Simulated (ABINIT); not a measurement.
## TaAgO3 (R3c): changed settings of a GW run in ABINIT

A base run on TaAgO3 (R3c), then changed inputs.

Program: ABINIT 10.8.3. Level of theory: LDA and many-body steps on it, plane waves. Results are calculated unless marked as measured.

## (1) Starting point

The structure is trigonal, space group R3c (No. 161). The conventional cell has a = 5.528 Å, b = 5.528 Å, c = 13.716 Å, α = 90.00°, β = 90.00°, γ = 120.00°. Nearest to Ta lie 6 O at 1.94 to 2.03 Å. Nearest to Ag lie 3 O at 2.46 Å. Nearest to O lie 2 Ta at 1.94 to 2.03 Å and 1 Ag at 2.46 Å. Farther neighbours and most contacts between anions are not listed.

The cell and positions come from the Crystallography Open Database and are kept as given unless a step says otherwise. Spin-orbit coupling is left out unless a step names it.

## (2) Screening, 2×2×2 mesh, 117 bands, screening to 87.1 eV

This step: ABINIT 10.8.3; RPA screening on LDA, plane waves, norm-conserving pseudopotentials.

The RPA dielectric matrix is built and inverted for each q.

run.abi reads:

```
acell 3*1.0 Angstrom
rprim 
  2.764050000011 1.595825011582 4.571966666692
  -2.764050000011 1.595825011582 4.571966666692
  -0.000000000000 -3.191650023098 4.571966666716
ntypat 3
znucl 73 47 8
natom 10
typat 1 1 2 2 3 3 3 3 3 3
xred 
  -0.000000000000 -0.000000000000 0.000000000000
  0.500000000000 0.500000000000 0.500000000000
  0.249200000000 0.249200000000 0.249200000000
  0.749200000000 0.749200000000 0.749200000000
  0.810800000000 0.700900000000 0.241300000000
  0.241300000000 0.810800000000 0.700900000000
  0.700900000000 0.241300000000 0.810800000000
  0.741300000000 0.200900000000 0.310800000000
  0.200900000000 0.310800000000 0.741300000000
  0.310800000000 0.741300000000 0.200900000000
pp_dirpath "pseudos"
pseudos "Ta.upf, Ag.upf, O.upf"
ecut 39
ngkpt 2 2 2
nshiftk 1
shiftk 0 0 0
kptopt 1
chksymbreak 0
istwfk *1
occopt 1
irdwfk 1
optdriver 3
nband 117
ecuteps 3.2
inclvkb 2
awtr 1
symchi 1
indata_prefix "in"
outdata_prefix "out"
tmpdata_prefix "tmp"
```

On the command line:

```bash
OMP_NUM_THREADS=1 mpirun -n 4 abinit run.abi > log
```

What it wrote:

```text
.Version 10.8.3 of ABINIT. v10.8.2 released Aug 2026.

 Symmetries : space group R3 c (#161); Bravais hR (rhombohedral)
[... echo of the input left out ...]
== DATASET  1 ==================================================================
-   mpi_nproc: 4, omp_nthreads: 1 (-1 if OMP is not activated)

--- !DatasetInfo
iteration_state: {dtset: 1, }
dimensions: {natom: 10, nkpt: 4, mband: 117, nsppol: 1, nspinor: 1, nspden: 1, mpw: 9516, }
cutoff_energies: {ecut:  39.0, pawecutdg:  -1.0, }
electrons: {nelect:   1.00000000E+02, charge:   0.00000000E+00, occopt:   1.00000000E+00, tsmear:   1.00000000E-02, }

 SCREENING: Calculation of the susceptibility and dielectric matrices

 Based on a program developped by R.W. Godby, V. Olevano, G. Onida, and L. Reining.
 Incorporated in ABINIT by V. Olevano, G.-M. Rignanese, and M. Torrent.
.Using double precision arithmetic ; gwpc =  8

[... cell and pseudopotentials left out ...]
--------------------------------------------------------------------------------

 ==== K-mesh for the wavefunctions ====
 Number of points in the irreducible wedge :     4
[... list of points left out ...]
 Together with  6 symmetry operations and time-reversal symmetry
 yields     8 points in the full Brillouin Zone.

 ==== Q-mesh for the screening function ====
 Number of points in the irreducible wedge :     4
[... list of points left out ...]
 Together with  6 symmetry operations and time-reversal symmetry
 yields     8 points in the full Brillouin Zone.

 setmesh: FFT mesh size selected  =    40x   40x   40
          total number of points  =        64000

 vcoul_init : cutoff-mode = AUXILIARY_FUNCTION
 q-points for optical limit:   1
     1)      0.000010    0.000020    0.000030

- screening: taking advantage of time-reversal symmetry
- Maximum band index for partially occupied states nbvw = 50
- Remaining bands to be divided among processors   nbcw = 67
- Number of bands treated by each node ~16

 Number of electrons calculated from density =  100.0000; Expected =  100.0000
 average of density, n =  0.122467
 r_s =    1.2492
 omega_plasma =   33.7571 [eV]

 calculating chi0 at frequencies [eV] :
  1    0.000000E+00    0.000000E+00
  2    0.000000E+00    3.375706E+01

--------------------------------------------------------------------------------
  q-point number  1        q = ( 0.000000, 0.000000, 0.000000) [r.l.u.]
--------------------------------------------------------------------------------
[... chi0 elements left out ...]
 For q-point:  0.000010 0.000020 0.000030
  dielectric constant =   8.5650
  dielectric constant without local fields =   8.9109

  Average fulfillment of the sum rule on Im[epsilon] for q-point    1 :     35.16  [%]
[... wings left out ...]
  q-point number  2        q = ( 0.500000, 0.000000, 0.000000) [r.l.u.]
--------------------------------------------------------------------------------
[... chi0 elements left out ...]
  Average fulfillment of the sum rule on Im[epsilon] for q-point    2 :     42.46  [%]

 [... 2 further q-points ...]
```

It took 96 s on 4 MPI ranks of Intel Xeon 6975P-C (Granite Rapids), shared host; peak memory 2.3 GiB; 6.4 min of CPU time.

Numbers from this step:

- ε∞ with local fields, on this mesh, along the program's q direction: 8.565
- the same without local fields: 8.911
- plasma frequency: 33.76 eV
- plane waves in the screening matrix: 235

Local fields lower ε∞ by 4 %. On a Γ-centred mesh this coarse the value itself is usually too large, while a short band sum pulls it down.

## (3) Base

The self-energy is evaluated for the states that the input lists, and the levels follow from it, in one-shot runs by the linearised quasiparticle equation.

This step: G0W0 on LDA, plane waves, norm-conserving pseudopotentials.

Changes to run.abi since step 2:

```diff
@@ -31,8 +31,19 @@
 irdwfk 1
-optdriver 3
+optdriver 4
 nband 117
+gwcalctyp 0
+ecutsigx 39
+symsigma 1
+nkptgw 3
+kptgw 
+  0.5000000000 0.0000000000 0.0000000000
+  0.5000000000 0.5000000000 0.0000000000
+  0.0000000000 0.0000000000 0.0000000000
+bdgw 
+  49 52
+  49 52
+  49 53
 ecuteps 3.2
-inclvkb 2
-awtr 1
-symchi 1
+irdscr 1
+ppmodel 1
 indata_prefix "in"
```

What it wrote:

```text
.Version 10.8.3 of ABINIT. v10.8.2 released Aug 2026.

 Symmetries : space group R3 c (#161); Bravais hR (rhombohedral)
[... echo of the input left out ...]
== DATASET  1 ==================================================================
-   mpi_nproc: 4, omp_nthreads: 1 (-1 if OMP is not activated)

--- !DatasetInfo
iteration_state: {dtset: 1, }
dimensions: {natom: 10, nkpt: 4, mband: 117, nsppol: 1, nspinor: 1, nspden: 1, mpw: 9516, }
cutoff_energies: {ecut:  39.0, pawecutdg:  -1.0, }
electrons: {nelect:   1.00000000E+02, charge:   0.00000000E+00, occopt:   1.00000000E+00, tsmear:   1.00000000E-02, }

 SIGMA: Calculation of the GW corrections

 Based on a program developped by R.W. Godby, V. Olevano, G. Onida, and L. Reining.
 Incorporated in ABINIT by V. Olevano, G.-M. Rignanese, and M. Torrent.
.Using double precision arithmetic ; gwpc =  8

[... cell and pseudopotentials left out ...]
--------------------------------------------------------------------------------

 ==== K-mesh for the wavefunctions ====
 Number of points in the irreducible wedge :     4
[... list of points left out ...]
 Together with  6 symmetry operations and time-reversal symmetry
 yields     8 points in the full Brillouin Zone.

 ==== Q-mesh for screening function ====
 Number of points in the irreducible wedge :     4
[... list of points left out ...]
 Together with  6 symmetry operations and time-reversal symmetry
 yields     8 points in the full Brillouin Zone.

 vcoul_init : cutoff-mode = AUXILIARY_FUNCTION
 q-points for optical limit:   1
     1)      0.000010    0.000020    0.000030
 setmesh: FFT mesh size selected  =    60x   60x   60
          total number of points  =       216000

 Number of electrons calculated from density =  100.0000; Expected =  100.0000
 average of density, n =  0.122467
 r_s =    1.2492
 omega_plasma =   33.7571 [eV]

 === KS Band Gaps ===
  >>>> For spin  1
   Minimum direct gap =   2.0481 [eV], located at k-point      :   0.5000  0.5000  0.0000
   Fundamental gap    =   2.0243 [eV], Top of valence bands at :   0.5000  0.0000  0.0000
                                       Bottom of conduction at :   0.5000  0.5000  0.0000
 SIGMA fundamental parameters:
 PLASMON POLE MODEL  1
 number of plane-waves for SigmaX                 9481
 number of plane-waves for SigmaC and W            235
 number of plane-waves for wavefunctions          9481
 number of bands                                   117
 number of independent spin polarizations            1
 number of spinorial components                      1
 number of k-points in IBZ                           4
 number of q-points in IBZ                           4
 number of symmetry operations                       6
 number of k-points in BZ                            8
 number of q-points in BZ                            8
 number of frequencies for dSigma/dE                 9
 frequency step for dSigma/dE [eV]                0.25
 number of omega for Sigma on real axis              0
 max omega for Sigma on real axis  [eV]           0.00
 zcut for avoiding poles [eV]                     0.10

 EPSILON^-1 parameters (SCR file):
 dimension of the eps^-1 matrix on file            235
 dimension of the eps^-1 matrix used               235
 number of plane-waves for wavefunctions          9481
 number of bands                                   117
 number of q-points in IBZ                           4
 number of frequencies                               2
 number of real frequencies                          1
 number of imag frequencies                          1

 matrix elements of self-energy operator (all in [eV])

 Perturbative Calculation

--- !SelfEnergy_ee
iteration_state: {dtset: 1, }
kpoint     : [   0.500,    0.000,    0.000, ]
spin       : 1
KS_gap     :    3.530
QP_gap     :    5.468
Delta_QP_KS:    1.938
data: !SigmaeeData |
     Band     E0 <VxcDFT>   SigX SigC(E0)      Z dSigC/dE  Sig(E)    E-E0       E
       49   6.534 -23.117 -28.374   5.328   0.797  -0.255 -23.060   0.057   6.591
       50   6.534 -23.117 -28.374   5.328   0.797  -0.255 -23.060   0.057   6.591
       51  10.064 -14.959  -8.638  -3.922   0.832  -0.202 -12.964   1.995  12.059
       52  10.064 -14.959  -8.638  -3.922   0.832  -0.202 -12.964   1.995  12.059

--- !SelfEnergy_ee
iteration_state: {dtset: 1, }
kpoint     : [   0.500,    0.500,    0.000, ]
spin       : 1
KS_gap     :    2.048
QP_gap     :    4.054
Delta_QP_KS:    2.006
data: !SigmaeeData |
     Band     E0 <VxcDFT>   SigX SigC(E0)      Z dSigC/dE  Sig(E)    E-E0       E
       49   6.487 -23.221 -28.475   5.294   0.798  -0.253 -23.189   0.032   6.520
       50   6.510 -23.320 -28.643   5.349   0.798  -0.254 -23.299   0.021   6.532
[...]
--- !SelfEnergy_ee
iteration_state: {dtset: 1, }
kpoint     : [   0.000,    0.000,    0.000, ]
spin       : 1
KS_gap     :    2.209
QP_gap     :    3.597
Delta_QP_KS:    1.388
data: !SigmaeeData |
     Band     E0 <VxcDFT>   SigX SigC(E0)      Z dSigC/dE  Sig(E)    E-E0       E
[...]
51   8.631 -14.805  -9.472  -3.321   0.836  -0.196 -13.122   1.683  10.314
       52   8.757 -16.211 -10.392  -3.444   0.832  -0.202 -14.234   1.977  10.734
       53   8.757 -16.211 -10.392  -3.444   0.832  -0.202 -14.234   1.977  10.734

== END DATASET(S) ==============================================================
================================================================================

 -outvars: echo values of variables after computation  --------
           etotal      0.0000000000E+00
            nband         117
             nkpt           4
          spgroup         161
 [... the other variables as echoed above ...]

 Calculation completed.
```

The job ended after 15 s (4 MPI ranks; peak memory 1.4 GiB; 59 s of CPU time).

Numbers from this step:

- G0W0 gap on the points computed: 3.597 eV
- starting gap on the mesh: 2.024 eV
- k of the valence top: 0, 0, 0
- k of the conduction bottom: 0, 0, 0
- Z at the valence top: 0.785
- Z at the conduction bottom: 0.836
- least direct G0W0 gap on the computed points: 3.597 eV

The gap on the mesh goes from 2.02 eV to 3.60 eV, a correction of +1.57 eV.

## (4) Fewer bands in the self-energy

Changes to run.abi since step 3:

```diff
@@ -32,3 +32,3 @@
 optdriver 4
-nband 117
+nband 56
 gwcalctyp 0
```

What it wrote:

```text
.Version 10.8.3 of ABINIT. v10.8.2 released Aug 2026.

 Symmetries : space group R3 c (#161); Bravais hR (rhombohedral)
[... echo of the input left out ...]
== DATASET  1 ==================================================================
-   mpi_nproc: 4, omp_nthreads: 1 (-1 if OMP is not activated)

--- !DatasetInfo
iteration_state: {dtset: 1, }
dimensions: {natom: 10, nkpt: 4, mband: 56, nsppol: 1, nspinor: 1, nspden: 1, mpw: 9516, }
cutoff_energies: {ecut:  39.0, pawecutdg:  -1.0, }
electrons: {nelect:   1.00000000E+02, charge:   0.00000000E+00, occopt:   1.00000000E+00, tsmear:   1.00000000E-02, }

 SIGMA: Calculation of the GW corrections

 Based on a program developped by R.W. Godby, V. Olevano, G. Onida, and L. Reining.
 Incorporated in ABINIT by V. Olevano, G.-M. Rignanese, and M. Torrent.
.Using double precision arithmetic ; gwpc =  8

[... cell and pseudopotentials left out ...]
--------------------------------------------------------------------------------

 ==== K-mesh for the wavefunctions ====
 Number of points in the irreducible wedge :     4
[... list of points left out ...]
 Together with  6 symmetry operations and time-reversal symmetry
 yields     8 points in the full Brillouin Zone.

 ==== Q-mesh for screening function ====
 Number of points in the irreducible wedge :     4
[... list of points left out ...]
 Together with  6 symmetry operations and time-reversal symmetry
 yields     8 points in the full Brillouin Zone.

 vcoul_init : cutoff-mode = AUXILIARY_FUNCTION
 q-points for optical limit:   1
     1)      0.000010    0.000020    0.000030
 setmesh: FFT mesh size selected  =    60x   60x   60
          total number of points  =       216000

 Number of electrons calculated from density =  100.0000; Expected =  100.0000
[...]
number of plane-waves for wavefunctions          9481
 number of bands                                   117
 number of q-points in IBZ                           4
 number of frequencies                               2
 number of real frequencies                          1
 number of imag frequencies                          1

 matrix elements of self-energy operator (all in [eV])

 Perturbative Calculation

--- !SelfEnergy_ee
iteration_state: {dtset: 1, }
kpoint     : [   0.500,    0.000,    0.000, ]
spin       : 1
KS_gap     :    3.530
QP_gap     :    6.384
Delta_QP_KS:    2.854
data: !SigmaeeData |
     Band     E0 <VxcDFT>   SigX SigC(E0)      Z dSigC/dE  Sig(E)    E-E0       E
       49   6.534 -23.117 -28.374   6.096   0.808  -0.237 -22.439   0.679   7.213
       50   6.534 -23.117 -28.374   6.096   0.808  -0.237 -22.439   0.679   7.213
       51  10.064 -14.959  -8.638  -2.241   0.866  -0.155 -11.426   3.532  13.597
[...]
--- !SelfEnergy_ee
iteration_state: {dtset: 1, }
kpoint     : [   0.500,    0.500,    0.000, ]
spin       : 1
KS_gap     :    2.048
QP_gap     :    4.512
Delta_QP_KS:    2.464
data: !SigmaeeData |
     Band     E0 <VxcDFT>   SigX SigC(E0)      Z dSigC/dE  Sig(E)    E-E0       E
[...]
--- !SelfEnergy_ee
iteration_state: {dtset: 1, }
kpoint     : [   0.000,    0.000,    0.000, ]
spin       : 1
KS_gap     :    2.209
QP_gap     :    4.474
Delta_QP_KS:    2.266
data: !SigmaeeData |
     Band     E0 <VxcDFT>   SigX SigC(E0)      Z dSigC/dE  Sig(E)    E-E0       E
[...]
52   8.757 -16.211 -10.392  -2.321   0.852  -0.174 -13.231   2.981  11.737
       53   8.757 -16.211 -10.392  -2.321   0.852  -0.174 -13.231   2.981  11.737

== END DATASET(S) ==============================================================
================================================================================

 -outvars: echo values of variables after computation  --------
           etotal      0.0000000000E+00
            nband          56
             nkpt           4
          spgroup         161
 [... the other variables as echoed above ...]

 Calculation completed.
```

Run time: 12 s. Hardware: 4 MPI ranks; peak memory 1.4 GiB.

This step gave:

```
G0W0 gap on the points computed              : 4.198 eV
starting gap on the mesh                     : 2.024 eV
k of the valence top                         : 0, 0, 0
k of the conduction bottom                   : 0.5, 0.5, 0
Z at the valence top                         : 0.799
Z at the conduction bottom                   : 0.855
least direct G0W0 gap on the computed points : 4.285 eV
```

## (5) No symmetry in the self-energy

Changes to run.abi since step 4:

```diff
@@ -32,6 +32,6 @@
 optdriver 4
-nband 56
+nband 117
 gwcalctyp 0
 ecutsigx 39
-symsigma 1
+symsigma 0
 nkptgw 3
```

What it wrote:

```text
.Version 10.8.3 of ABINIT. v10.8.2 released Aug 2026.

 Symmetries : space group R3 c (#161); Bravais hR (rhombohedral)
[... echo of the input left out ...]
== DATASET  1 ==================================================================
-   mpi_nproc: 4, omp_nthreads: 1 (-1 if OMP is not activated)

--- !DatasetInfo
iteration_state: {dtset: 1, }
dimensions: {natom: 10, nkpt: 4, mband: 117, nsppol: 1, nspinor: 1, nspden: 1, mpw: 9516, }
cutoff_energies: {ecut:  39.0, pawecutdg:  -1.0, }
[...]
Band     E0 <VxcDFT>   SigX SigC(E0)      Z dSigC/dE  Sig(E)    E-E0       E
[...]
52   8.757 -16.211 -10.392  -3.444   0.832  -0.202 -14.235   1.977  10.733
       53   8.757 -16.211 -10.392  -3.444   0.832  -0.202 -14.234   1.977  10.734

== END DATASET(S) ==============================================================
================================================================================

 -outvars: echo values of variables after computation  --------
           etotal      0.0000000000E+00
            nband         117
             nkpt           4
          spgroup         161
 [... the other variables as echoed above ...]

 Calculation completed.
```

It took 19 s on 4 MPI ranks; peak memory 1.5 GiB.

This step gave:

```yaml
g0w0_gap_on_the_points_computed: 3.597 eV
starting_gap_on_the_mesh: 2.024 eV
k_of_the_valence_top: 0, 0, 0
k_of_the_conduction_bottom: 0, 0, 0
least_direct_g0w0_gap_on_the_computed_points: 3.597 eV
```

Against G0W0 in ABINIT (2×2×2 mesh, 117 bands, screening to 87.1 eV, Godby-Needs plasmon pole), the gap moves by +0.000 eV.

[end of part 1 of 3]

[Paths, hosts, dates, memory and timing lines, banners, echoed tables and standing remarks are left out of the program output.]

[Logs are printed without paths, hosts, clocks, repeated set-up lines and the standing remarks that a program may print on its own settings, such as how far it seeks lower states.]

[Runs of the session that timed out or met a known fault of the program may be left out.]

[Hosts, paths, dates, database ids (printed as entryN), source tags and the programs' standing remarks are cut or masked in the printed files.]

[G0W0 gaps are taken among the corrected bands and points alone; a level outside them can change the order at an edge.]

[Where the unnamed code stands beside ABINIT at settings called matched, ABINIT's density can come from a denser mesh and the files from another edition; pairs whose starting gaps differed by over 0.03 eV were left out, so agreement reads better than it is.]
